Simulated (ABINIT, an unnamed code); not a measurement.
## Quasiparticle gap of PbI2 (P-3m1) in ABINIT

Aim: the G0W0 gap of PbI2 (P-3m1) on PBE, step by step.

Main program and level: ABINIT 10.8.3; PBE and many-body steps on it, plane waves.

Report form: the programs' logs are mostly left out.

**1. The structure**

The structure is trigonal, space group P-3m1 (No. 164). The conventional cell has a = 4.555 Å, b = 4.555 Å, c = 6.977 Å, α = 90.00°, β = 90.00°, γ = 120.00°. Nearest to Pb lie 6 I at 3.21 Å. Nearest to I lie 3 Pb at 3.21 Å. Farther neighbours and most contacts between anions are not listed.

The cell and positions come from the Crystallography Open Database and are kept as given unless a step says otherwise. Spin-orbit coupling is left out unless a step names it.

**2. Ground state**

This step: ABINIT 10.8.3; DFT, PBE, plane waves, norm-conserving pseudopotentials.

The ground-state density comes first.

Input file run.abi:

```
acell 3*1.0 Angstrom
rprim 
  4.554999999978 0.000000000005 0.000000000000
  -2.277499999993 3.944745714217 0.000000000000
  0.000000000000 0.000000000000 6.977000000000
ntypat 2
znucl 82 53
natom 3
typat 1 2 2
xred 
  0.000000000000 0.000000000000 0.000000000000
  0.333333333333 0.666666666667 0.265000000000
  0.666666666667 0.333333333333 0.735000000000
pp_dirpath "pseudos"
pseudos "Pb.upf, I.upf"
ecut 34
ngkpt 6 6 4
nshiftk 1
shiftk 0 0 0
kptopt 1
chksymbreak 0
nband 41
occopt 1
tolvrs 1e-10
nstep 60
prtwf 0
optforces 0
optstress 0
indata_prefix "in"
outdata_prefix "out"
tmpdata_prefix "tmp"
```

Launch:

```
> OMP_NUM_THREADS=1 mpirun -n 4 abinit run.abi > log
```

Run time: 2.2 min. Hardware: 4 MPI ranks of Intel Xeon 6975P-C (Granite Rapids), shared host; peak memory 0.55 GiB.

This step gave:

```
total energy               : -22718.9286 eV
gap                        : 2.233 eV
k of the valence top       : 0, 0, 0.5
k of the conduction bottom : 0, 0, 0.5
least direct gap           : 2.233 eV
```

The gap is direct, at (0.000, 0.000, 0.500).

**3. Bands along the symmetry lines**

Levels along a band path, at the cheap level, show where the edges lie and whether the meshes to come will hold them.

Input file run.abi:

```
acell 3*1.0 Angstrom
rprim 
  4.554999999978 0.000000000005 0.000000000000
  -2.277499999993 3.944745714217 0.000000000000
  0.000000000000 0.000000000000 6.977000000000
ntypat 2
znucl 82 53
natom 3
typat 1 2 2
xred 
  0.000000000000 0.000000000000 0.000000000000
  0.333333333333 0.666666666667 0.265000000000
  0.666666666667 0.333333333333 0.735000000000
pp_dirpath "pseudos"
pseudos "Pb.upf, I.upf"
ecut 34
iscf -2
irdden 1
kptopt 0
nkpt 75
kpt 
  0.00000000 0.00000000 0.00000000
  0.06250000 0.00000000 0.00000000
  0.12500000 0.00000000 0.00000000
  0.18750000 0.00000000 0.00000000
  0.25000000 0.00000000 0.00000000
  0.31250000 0.00000000 0.00000000
  0.37500000 0.00000000 0.00000000
  0.43750000 0.00000000 0.00000000
  0.50000000 0.00000000 0.00000000
  0.47916667 0.04166667 0.00000000
  0.45833333 0.08333333 0.00000000
  0.43750000 0.12500000 0.00000000
  0.41666666 0.16666666 0.00000000
  0.39583333 0.20833333 0.00000000
  0.37500000 0.25000000 0.00000000
  0.35416666 0.29166666 0.00000000
  0.33333333 0.33333333 0.00000000
  0.29166666 0.29166666 0.00000000
  0.25000000 0.25000000 0.00000000
  0.20833333 0.20833333 0.00000000
  0.16666666 0.16666666 0.00000000
  0.12500000 0.12500000 0.00000000
  0.08333333 0.08333333 0.00000000
  0.04166667 0.04166667 0.00000000
  0.00000000 0.00000000 0.00000000
  0.00000000 0.00000000 0.06250000
  0.00000000 0.00000000 0.12500000
  0.00000000 0.00000000 0.18750000
  0.00000000 0.00000000 0.25000000
  0.00000000 0.00000000 0.31250000
  0.00000000 0.00000000 0.37500000
  0.00000000 0.00000000 0.43750000
  0.00000000 0.00000000 0.50000000
  0.06250000 0.00000000 0.50000000
  0.12500000 0.00000000 0.50000000
  0.18750000 0.00000000 0.50000000
  0.25000000 0.00000000 0.50000000
  0.31250000 0.00000000 0.50000000
  0.37500000 0.00000000 0.50000000
  0.43750000 0.00000000 0.50000000
  0.50000000 0.00000000 0.50000000
  0.47916667 0.04166667 0.50000000
  0.45833333 0.08333333 0.50000000
  0.43750000 0.12500000 0.50000000
  0.41666666 0.16666666 0.50000000
  0.39583333 0.20833333 0.50000000
  0.37500000 0.25000000 0.50000000
  0.35416666 0.29166666 0.50000000
  0.33333333 0.33333333 0.50000000
  0.29166666 0.29166666 0.50000000
  0.25000000 0.25000000 0.50000000
  0.20833333 0.20833333 0.50000000
  0.16666666 0.16666666 0.50000000
  0.12500000 0.12500000 0.50000000
  0.08333333 0.08333333 0.50000000
  0.04166667 0.04166667 0.50000000
  0.00000000 0.00000000 0.50000000
  0.50000000 0.00000000 0.50000000
  0.50000000 0.00000000 0.43750000
  0.50000000 0.00000000 0.37500000
  0.50000000 0.00000000 0.31250000
  0.50000000 0.00000000 0.25000000
  0.50000000 0.00000000 0.18750000
  0.50000000 0.00000000 0.12500000
  0.50000000 0.00000000 0.06250000
  0.50000000 -0.00000000 0.00000000
  0.33333333 0.33333333 0.50000000
  0.33333333 0.33333333 0.43750000
  0.33333333 0.33333333 0.37500000
  0.33333333 0.33333333 0.31250000
  0.33333333 0.33333333 0.25000000
  0.33333333 0.33333333 0.18750000
  0.33333333 0.33333333 0.12500000
  0.33333333 0.33333333 0.06250000
  0.33333333 0.33333333 0.00000000
istwfk *1
nband 43
nbdbuf 2
tolwfr 1e-08
nstep 40
prtwf 0
prtvol 0
indata_prefix "in"
outdata_prefix "out"
tmpdata_prefix "tmp"
```

Run time: 2.5 min. Hardware: 4 MPI ranks; peak memory 0.73 GiB.

Numbers from this step:

* gap: 2.233 eV
* k of the valence top: 0, 0, 0.5
* k of the conduction bottom: 0, 0, 0.5
* least direct gap: 2.233 eV

The gap is 2.233 eV, as in the run before at this level.

Electronic bands along the path, in eV, zero at the top of the highest filled band:

```
    point  band 33  band 34  band 35  band 36  band 37  band 38  band 39  band 40
        Γ    -1.02    -0.93    -0.93    -0.71     2.48     3.38     3.38     6.42
  halfway    -1.71    -0.76    -0.73    -0.23     2.85     3.65     3.75     5.90
        M    -2.09    -1.56    -0.78    -0.38     2.89     3.72     4.76     5.13
  halfway    -2.29    -1.50    -1.30    -0.50     3.61     3.98     4.69     5.60
        K    -2.31    -1.61    -1.61    -0.69     4.32     4.32     4.60     6.47
  halfway    -1.38    -1.31    -0.73    -0.27     3.35     3.54     3.87     6.18
        Γ    -1.02    -0.93    -0.93    -0.71     2.48     3.38     3.38     6.42
  halfway    -1.11    -0.82    -0.82    -0.27     2.36     3.28     3.28     6.56
        A    -1.16    -0.76    -0.76     0.00     2.23     3.19     3.19     6.47
  halfway    -1.54    -1.35    -0.97    -0.44     3.17     3.79     4.03     6.12
        L    -1.73    -1.34    -1.14    -0.66     3.25     3.77     4.17     5.85
  halfway    -2.20    -0.93    -0.85    -0.39     3.39     3.70     3.99     6.40
        H    -2.66    -0.77    -0.77    -0.08     3.39     3.39     4.19     7.10
  halfway    -1.77    -1.18    -1.07    -0.21     3.19     3.89     4.07     6.21
        A    -1.16    -0.76    -0.76     0.00     2.23     3.19     3.19     6.47
jump to L    -1.73    -1.34    -1.14    -0.66     3.25     3.77     4.17     5.85
  halfway    -2.00    -1.13    -0.95    -0.73     3.12     3.94     4.19     5.47
        M    -2.09    -1.56    -0.78    -0.38     2.89     3.72     4.76     5.13
jump to H    -2.66    -0.77    -0.77    -0.08     3.39     3.39     4.19     7.10
  halfway    -2.51    -1.16    -1.16    -0.37     3.84     3.84     4.40     6.70
        K    -2.31    -1.61    -1.61    -0.69     4.32     4.32     4.60     6.47
```

**4. Empty states on the mesh, 3×3×2 mesh, 261 bands**

The sums over transitions need many empty states on a uniform mesh; this step solves for them.

Input file run.abi:

```
acell 3*1.0 Angstrom
rprim 
  4.554999999978 0.000000000005 0.000000000000
  -2.277499999993 3.944745714217 0.000000000000
  0.000000000000 0.000000000000 6.977000000000
ntypat 2
znucl 82 53
natom 3
typat 1 2 2
xred 
  0.000000000000 0.000000000000 0.000000000000
  0.333333333333 0.666666666667 0.265000000000
  0.666666666667 0.333333333333 0.735000000000
pp_dirpath "pseudos"
pseudos "Pb.upf, I.upf"
ecut 34
ngkpt 3 3 2
nshiftk 1
shiftk 0 0 0
kptopt 1
chksymbreak 0
iscf -2
irdden 1
istwfk *1
nband 261
nbdbuf 22
tolwfr 1e-09
nstep 60
prtvol 0
indata_prefix "in"
outdata_prefix "out"
tmpdata_prefix "tmp"
```

Run time: 5.6 min. Hardware: 4 MPI ranks; peak memory 0.6 GiB; 22 min of CPU time.

This step gave:

- gap: 2.233 eV
- k of the valence top: 0, 0, 0.5
- k of the conduction bottom: 0, 0, 0.5
- least direct gap: 2.233 eV
- k points computed: 6
- lowest point of the top converged band, above the valence top: 71.2421 eV

On this mesh the gap is 2.233 eV.

**5. Screening, 3×3×2 mesh, 239 bands, screening to 176.9 eV**

The RPA dielectric matrix is built and inverted for each q.

This step: RPA screening on PBE, plane waves, norm-conserving pseudopotentials.

run.abi: that of step 4 with these lines changed.

```diff
@@ -21,10 +21,11 @@
 chksymbreak 0
-iscf -2
-irdden 1
 istwfk *1
-nband 261
-nbdbuf 22
-tolwfr 1e-09
-nstep 60
-prtvol 0
+occopt 1
+irdwfk 1
+optdriver 3
+nband 239
+ecuteps 6.5
+inclvkb 2
+awtr 1
+symchi 1
 indata_prefix "in"
```

Run time: 3.4 min. Hardware: 4 MPI ranks; peak memory 2.2 GiB.

This step gave:

| Quantity | Value |
| --- | --- |
| ε∞ with local fields, on this mesh, along the program's q direction | 6.082 |
| the same without local fields | 7.552 |
| plasma frequency | 28.14 eV |
| plane waves in the screening matrix | 651 |

Local fields lower ε∞ by 19 %. On a Γ-centred mesh this coarse the value itself is usually too large, while a short band sum pulls it down.

**6. Self-energy, 3×3×2 mesh, 239 bands, screening to 176.9 eV**

The self-energy is evaluated for the states that the input lists, and the levels follow from it, in one-shot runs by the linearised quasiparticle equation.

This step: G0W0 on PBE, plane waves, norm-conserving pseudopotentials.

run.abi: that of step 5 with these lines changed.

```diff
@@ -24,8 +24,17 @@
 irdwfk 1
-optdriver 3
+optdriver 4
 nband 239
+gwcalctyp 0
+ecutsigx 34
+symsigma 1
+nkptgw 2
+kptgw 
+  0.0000000000 0.0000000000 0.5000000000
+  0.0000000000 0.0000000000 0.0000000000
+bdgw 
+  34 39
+  34 39
 ecuteps 6.5
-inclvkb 2
-awtr 1
-symchi 1
+irdscr 1
+ppmodel 1
 indata_prefix "in"
```

Run time: 80 s. Hardware: 4 MPI ranks; peak memory 2.2 GiB.

This step gave:

* G0W0 gap on the points computed: 3.074 eV
* starting gap on the mesh: 2.233 eV
* k of the valence top: 0, 0, 0.5
* k of the conduction bottom: 0, 0, 0.5
* Z at the valence top: 0.804
* Z at the conduction bottom: 0.824
* least direct G0W0 gap on the computed points: 3.074 eV

The gap on the mesh goes from 2.23 eV to 3.07 eV, a correction of +0.84 eV.

Limits: finite bands, cutoff and mesh; no spin-orbit coupling; coarse k mesh. v1 is the top filled band, c1 the lowest empty one. The levels before and after the correction (eV, zero at the valence-band top of each column):

```
           conduction bottom  valence top
Kohn-Sham               2.23         0.00
     G0W0               3.07         0.00
```

```
                     level  energy (eV)
Kohn-Sham  (0 0 0.5) v3-v2       -0.757
Kohn-Sham     (0 0 0.5) v1        0.000
Kohn-Sham     (0 0 0.5) c1        2.233
Kohn-Sham  (0 0 0.5) c2-c3        3.194
     G0W0  (0 0 0.5) v3-v2       -0.933
     G0W0     (0 0 0.5) v1        0.000
     G0W0     (0 0 0.5) c1        3.074
     G0W0  (0 0 0.5) c2-c3        4.163
```

**7. Where the time went**

Times are wall times on 4 MPI ranks of Intel Xeon 6975P-C (Granite Rapids), shared host, good to a factor of about two.

```
                          step     time  share  memory (GiB)
                  ground state  2.2 min   14 %          0.55
bands along the symmetry lines  2.5 min   17 %          0.73
      empty states on the mesh  5.6 min   37 %           0.6
                     screening  3.4 min   23 %           2.2
                   self-energy     80 s    9 %           2.2
```

**8. Summary of results**

```
PBE gap              : 2.23 eV, direct
G0W0 gap on the mesh : 3.07 eV
GW settings          : 3×3×2 mesh, 239 bands, screening to 176.9 eV, Godby-Needs plasmon pole
known limits         : not at the basis limit; no spin-orbit coupling; coarse k mesh
```

What this shows: G0W0 moves the gap on the mesh from 2.23 eV to 3.07 eV (+0.84 eV), with Z of 0.80 and 0.82 at the edges. Local fields lower the RPA ε∞ on this mesh from 7.55 to 6.08; a Γ-centred mesh this coarse tends to raise both, most where the direct gap is narrow, while a short band sum lowers them. Only 2 of the mesh's irreducible points were corrected, so a valley elsewhere could overtake. The dearest step here is «empty states on the mesh». Bands and cutoff are finite, so the gap is not at the basis limit. The miss can reach some tenths of an eV and take either sign; the mesh is an error of its own. In the G0W0 run levels were corrected at 2 k points alone, so a gap called «on the mesh» is the least over those, and an edge elsewhere would be missed. The 3×3×2 mesh is coarse for this cell, which bears on the long-range parts of exchange and screening. Where an edge is built on 6p states of lead, bismuth or thallium, scalar-relativistic gaps usually stand too wide, by a few tenths to over one eV. The many-body steps are scalar-relativistic: spin-orbit coupling is not in them.

[Paths, hosts, dates, memory and timing lines, banners, echoed tables and standing remarks are left out of the program output.]

[Logs are printed without paths, hosts, clocks, repeated set-up lines and the standing remarks that a program may print on its own settings, such as how far it seeks lower states.]

[Runs of the session that timed out or met a known fault of the program may be left out.]

[Hosts, paths, dates, database ids (printed as entryN), source tags and the programs' standing remarks are cut or masked in the printed files.]

[G0W0 gaps are taken among the corrected bands and points alone; a level outside them can change the order at an edge.]

[Where the unnamed code stands beside ABINIT at settings called matched, ABINIT's density can come from a denser mesh and the files from another edition; pairs whose starting gaps differed by over 0.03 eV were left out, so agreement reads better than it is.]
